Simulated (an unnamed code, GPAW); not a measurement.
# Cost against accuracy in the optics of H2PdS2 (model structure), part 2 of 2

How far do the settings move the optical read-outs of H2PdS2 (model structure)? The structure is a model built here, which may or may not match a known phase. It was built so: All Ni replaced by Pd and O replaced by S in the P-3m1 structure of NiH2O2. The cell is first relaxed with the unnamed code.

GPAW 26.7.0; DFT, revPBE, plane-wave PAW (GPAW data sets), scalar-relativistic, RPA, optical limit.

So far. Step 3 (Ground state): There are states at the Fermi level within the smearing, so the occupations stay smeared and the carriers get a Drude term.

## (8) ALDA kernel

The adiabatic LDA kernel adds short-range exchange and correlation to the response; in crystals it binds no excitons.

This step: DFT, revPBE, plane-wave PAW (GPAW data sets), scalar-relativistic, linear-response TDDFT with the ALDA kernel, optical limit (GPAW 26.7.0).

df.py reads:

```python
from gpaw.response.df import DielectricFunction

df = DielectricFunction('full.gpw', frequencies={'type': 'nonlinear', 'domega0': 0.03, 'omega2': 8},
                        ecut=50,
                        eta=0.05,
                        nbands=51,
                        rate=0.05,
                        txt='df.txt')
for direction in ['x']:
    df.get_dielectric_function(xc='ALDA', direction=direction, filename=f'df_{direction}.csv')
```

On the command line:

```
$ OMP_NUM_THREADS=1 python df.py
```

Numbers of over 12 decimals in the logs are rounded to 6 here.

Log:

```text
Using integrator: PointIntegrator
NonLinearFrequencyDescriptor(from 0.000 to 76.487 eV, 515 points)
Nonperiodic BCs:  [False False False]
Using integrator: PointIntegrator
NonLinearFrequencyDescriptor(from 0.000 to 76.487 eV, 515 points)
Nonperiodic BCs:  [False False False]
Using integrator: PointIntegrator

Calculating chi0 body with:
    Ground state adapter containing:
    Number of spins: 1
    Number of kpoints: 864
    Number of irreducible kpoints: 100
    Number of completely occupied states: 14
    Number of partially occupied states: 16

[...]
Integral kind: spectral function wings

Calculating drude chi0 with:
    Number of frequency points:515
    Plasma frequency decay rate: 0.05 eV

    Ground state adapter containing:
    Number of spins: 1
    Number of kpoints: 864
    Number of irreducible kpoints: 100
    Number of completely occupied states: 14
    Number of partially occupied states: 16

Symmetries of q_c:
    Direct symmetries (Uq -> q): 12
    Indirect symmetries (TUq -> q): 0
In total 12 allowed symmetries.

100 groups of equivalent kpoints. 88.425926% reduction.

Integral kind: intraband
Plasma frequency:
[[3.39-0.j 0.  +0.j 0.  -0.j]
 [0.  +0.j 3.39-0.j 0.  -0.j]
 [0.  -0.j 0.  +0.j 0.3 +0.j]]
```

The runs together. Table of Im ε by photon energy; read off at these points:

```csv
photon energy (eV),base run,ALDA kernel
1.0,2.78,2.80
2.0,2.28,2.61
2.3,6.54,7.17
3.0,1.31,1.42
4.0,2.67,2.43
5.0,1.02,1.03
6.0,1.28,1.35
7.0,3.95,4.24
7.2,4.62,4.69
8.0,2.81,2.91
9.0,2.20,2.40
10.0,1.89,1.96
11.0,1.79,1.86
12.0,1.42,1.53
13.0,0.899,0.976
14.0,0.915,0.947
15.0,0.935,1.06
16.0,0.771,0.856
17.0,0.613,0.654
18.0,0.619,0.644
19.0,0.549,0.537
```

The Im ε (base run) has a distinct peak at 2.28 eV. 

## (9) Carrier damping, 0.01 eV

The Drude term's damping is changed.

This step: DFT, revPBE, plane-wave PAW (GPAW data sets), scalar-relativistic, RPA, optical limit (GPAW 26.7.0).

df.py reads:

```python
from gpaw.response.df import DielectricFunction

df = DielectricFunction('full.gpw', frequencies={'type': 'nonlinear', 'domega0': 0.03, 'omega2': 8},
                        ecut=50,
                        eta=0.05,
                        nbands=51,
                        rate=0.01,
                        txt='df.txt')
for direction in ['x']:
    df.get_dielectric_function(xc='RPA', direction=direction, filename=f'df_{direction}.csv')
```

On the command line:

```
$ OMP_NUM_THREADS=1 python df.py
```

Log:

```text
Using integrator: PointIntegrator
NonLinearFrequencyDescriptor(from 0.000 to 76.487 eV, 515 points)
Nonperiodic BCs:  [False False False]
Using integrator: PointIntegrator
NonLinearFrequencyDescriptor(from 0.000 to 76.487 eV, 515 points)
Nonperiodic BCs:  [False False False]
Using integrator: PointIntegrator

Calculating chi0 body with:
    Ground state adapter containing:
    Number of spins: 1
    Number of kpoints: 864
    Number of irreducible kpoints: 100
    Number of completely occupied states: 14
    Number of partially occupied states: 16

[...]
Integral kind: spectral function wings

Calculating drude chi0 with:
    Number of frequency points:515
    Plasma frequency decay rate: 0.01 eV

    Ground state adapter containing:
    Number of spins: 1
    Number of kpoints: 864
    Number of irreducible kpoints: 100
    Number of completely occupied states: 14
    Number of partially occupied states: 16

Symmetries of q_c:
    Direct symmetries (Uq -> q): 12
    Indirect symmetries (TUq -> q): 0
In total 12 allowed symmetries.

100 groups of equivalent kpoints. 88.425926% reduction.

Integral kind: intraband
Plasma frequency:
[[3.39-0.j 0.  +0.j 0.  -0.j]
 [0.  +0.j 3.39-0.j 0.  -0.j]
 [0.  -0.j 0.  +0.j 0.3 +0.j]]
```

The runs together. The Im ε by photon energy; read off at these points:

```csv
photon energy (eV),base run,"carrier damping, 0.01 eV"
0.50,46.9,39.7
1.00,2.78,1.87
1.50,0.759,0.487
2.00,2.28,2.16
2.28,6.69,6.61
2.50,5.70,5.64
3.00,1.31,1.27
3.50,1.71,1.69
4.00,2.67,2.66
4.50,1.06,1.05
5.00,1.02,1.01
5.50,1.31,1.31
6.00,1.28,1.28
6.50,2.51,2.51
7.00,3.95,3.95
7.15,5.12,5.12
7.50,3.56,3.55
8.00,2.81,2.81
8.50,1.80,1.80
9.00,2.20,2.20
9.50,1.82,1.82
10.00,1.89,1.89
10.50,1.35,1.35
11.00,1.79,1.79
11.50,1.37,1.36
12.00,1.42,1.42
12.50,1.12,1.12
13.00,0.899,0.898
13.50,0.987,0.987
14.00,0.915,0.915
14.50,0.904,0.904
15.00,0.935,0.935
15.50,0.774,0.774
16.00,0.771,0.771
16.50,0.715,0.715
17.00,0.613,0.613
17.50,0.599,0.599
18.00,0.619,0.619
18.50,0.581,0.581
19.00,0.549,0.549
19.50,0.506,0.505
```

The Im ε (base run) has a distinct peak at 2.28 eV. 

## (10) Coarser mesh, 6×6×6

The spectrum is a sum over the zone, so the mesh is the first thing to converge.

This step: DFT, revPBE, plane-wave PAW (GPAW data sets), scalar-relativistic, bands at fixed density (GPAW 26.7.0).

nscf.py reads:

```python
from ase.dft.bandgap import bandgap
from gpaw import GPAW, FermiDirac

calc = GPAW('gs.gpw').fixed_density(kpts={'size': (6, 6, 6), 'gamma': True}, nbands=57, convergence={'bands': 51},
                                    occupations=FermiDirac(0.05), txt='nscf.txt')
print('gap (eV)', bandgap(calc, output=None)[0])
print('direct gap (eV)', bandgap(calc, direct=True, output=None)[0])
print('top band over the Fermi level (eV)', min(calc.get_eigenvalues(kpt=k)[50] for k in range(len(calc.get_ibz_k_points()))) - calc.get_fermi_level())
calc.write('full.gpw', mode='all')
```

On the command line:

```
$ OMP_NUM_THREADS=1 python nscf.py
```

Log:

```text
Diagonalizing LCAO Hamiltonian
Converting LCAO to pw mode
convergence criteria:
- Maximum integral of absolute [eigenst]ate change: 4e-08 eV^2 / valence electron
maximum number of iterations: 150

SCF iterations
|iter     |      energy | eigst |  dens |
|iter:   1||             | +3.51 |       |
|iter:   2||             | +2.21 |       |
|iter:   3||             | +1.30 |       |
[...]
|iter:  21||             | -7.23 |       |
|iter:  22||             | -7.36 |       |
|iter:  23||             | -7.44c|       |
SCF steps: 23
  __  _  _
 | _ |_)|_||  |
 |__||  | ||/\| - 26.7.0

Versions:
  Python: 3.12.14
  ASE:    3.29.0
  Numpy:  2.5.5
  Scipy:  1.18.1
  Libxc:  7.0.0

Input parameters:
  mode=PW(ecut=500.0),
  convergence={'bands': 51},
  gpts=array([21, 21, 40]),
  kpts=MonkhorstPack(size=(6, 6, 6), gamma=True),
  maxiter=150,
  nbands=57,
  occupations=Occupations(name='fermi-dirac', width=0.05, fixmagmom=False),
  parallel={},
  xc=XC(name='revPBE')

--- standard output ---
gap (eV) 0.0
direct gap (eV) 0.0
top band over the Fermi level (eV) 23.885588
```

## (11) Dielectric function on the coarser mesh, 6×6×6

A change of the response mesh tests the sum over the zone.

This step: DFT, revPBE, plane-wave PAW (GPAW data sets), scalar-relativistic, RPA, optical limit (GPAW 26.7.0).

df.py, as its differences from that of step 9:

```diff
@@ -6,3 +6,3 @@
                         nbands=51,
-                        rate=0.01,
+                        rate=0.05,
                         txt='df.txt')
```

On the command line:

```
$ OMP_NUM_THREADS=1 python df.py
```

Log:

```text
Using integrator: PointIntegrator
NonLinearFrequencyDescriptor(from 0.000 to 76.487 eV, 515 points)
Nonperiodic BCs:  [False False False]
Using integrator: PointIntegrator
NonLinearFrequencyDescriptor(from 0.000 to 76.487 eV, 515 points)
Nonperiodic BCs:  [False False False]
Using integrator: PointIntegrator

Calculating chi0 body with:
    Ground state adapter containing:
    Number of spins: 1
    Number of kpoints: 216
    Number of irreducible kpoints: 34
    Number of completely occupied states: 14
    Number of partially occupied states: 16

[...]
Integral kind: spectral function wings

Calculating drude chi0 with:
    Number of frequency points:515
    Plasma frequency decay rate: 0.05 eV

    Ground state adapter containing:
    Number of spins: 1
    Number of kpoints: 216
    Number of irreducible kpoints: 34
    Number of completely occupied states: 14
    Number of partially occupied states: 16

Symmetries of q_c:
    Direct symmetries (Uq -> q): 12
    Indirect symmetries (TUq -> q): 0
In total 12 allowed symmetries.

34 groups of equivalent kpoints. 84.259259% reduction.

Integral kind: intraband
Plasma frequency:
[[4.8 +0.j 0.  -0.j 0.  +0.j]
 [0.  -0.j 4.8 +0.j 0.  +0.j]
 [0.  +0.j 0.  +0.j 0.41+0.j]]
```

The sum runs over mesh points 0.30 Å⁻¹ apart with no interpolation, so peaks are partly noise of the mesh, and the Drude plasma energy, a sum over the Fermi surface, isn't converged.

The Im ε has structure finer than the step of the table below, so its rows give means over 0.5 eV, whole bins alone (the curve runs from 0.305 to 19.9 eV). Peaks (eV: height): base run 2.28: 6.71; dielectric function on the coarser mesh, 6×6×6 1.77: 3.30, 2.28: 8.77, 2.59: 6.81, 3.18: 8.21, 3.51: 3.62, 4.16: 3.19, 7.15: 7.05.

The runs together. Table of Im ε by photon energy; means over each step:

```csv
photon energy (eV),base run,"dielectric function on the coarser mesh, 6×6×6"
1.0,3.55,4.79
1.5,0.896,1.71
2.0,2.82,2.57
2.5,4.78,5.23
3.0,2.07,3.20
3.5,2.22,2.45
4.0,2.25,2.36
4.5,1.06,1.02
5.0,1.00,0.926
5.5,1.26,1.40
6.0,1.46,1.29
6.5,2.23,2.29
7.0,3.78,4.12
7.5,3.46,3.57
8.0,2.91,2.69
8.5,1.83,1.86
9.0,1.95,1.97
9.5,1.87,1.91
10.0,1.83,1.60
10.5,1.42,1.49
11.0,1.66,1.52
11.5,1.41,1.55
12.0,1.42,1.43
12.5,1.22,1.13
13.0,0.992,0.991
13.5,1.01,0.989
14.0,0.932,0.983
14.5,0.890,0.898
15.0,0.898,0.866
15.5,0.789,0.760
16.0,0.755,0.797
16.5,0.704,0.619
17.0,0.621,0.626
17.5,0.607,0.650
18.0,0.606,0.643
18.5,0.574,0.598
19.0,0.532,0.507
19.5,0.494,0.494
```

## (12) Outcome

What this shows: The carriers' damping of 0.05 eV is typed, not computed; it shapes the response at the lowest energies. The run has no spin polarisation; magnetic order or correlation, untested here, could change the spectrum. The cell grew by 36 % in the relaxation, which can come from the guessed start or, where layers or molecules are weakly bound, from the missing dispersion term; a larger cell lowers ε. In this version of GPAW the matrix elements of the optical limit are incomplete, which can lower ε − 1 by up to a tenth where first-row anions or d states rule, and shift it by more in d metals. GPAW's carrier term has the form −ωp²/(ω + i·rate)², which damps like twice the rate and fails at low energy, so the curves leave the lowest energies out. In the base run the sum runs over mesh points 0.15 Å⁻¹ apart with no interpolation, so peaks are partly noise of the mesh, and the Drude plasma energy, a sum over the Fermi surface, isn't converged.

[Machine, clock and banner lines and Python warnings are left out of the logs.]

[Logs are printed without paths, hosts, clocks, repeated set-up lines and the standing remarks that a program may print on its own settings, such as how far it seeks lower states.]

[Hosts, paths, dates, database ids (printed as entryN), source tags and the programs' standing remarks are cut or masked in the printed files.]
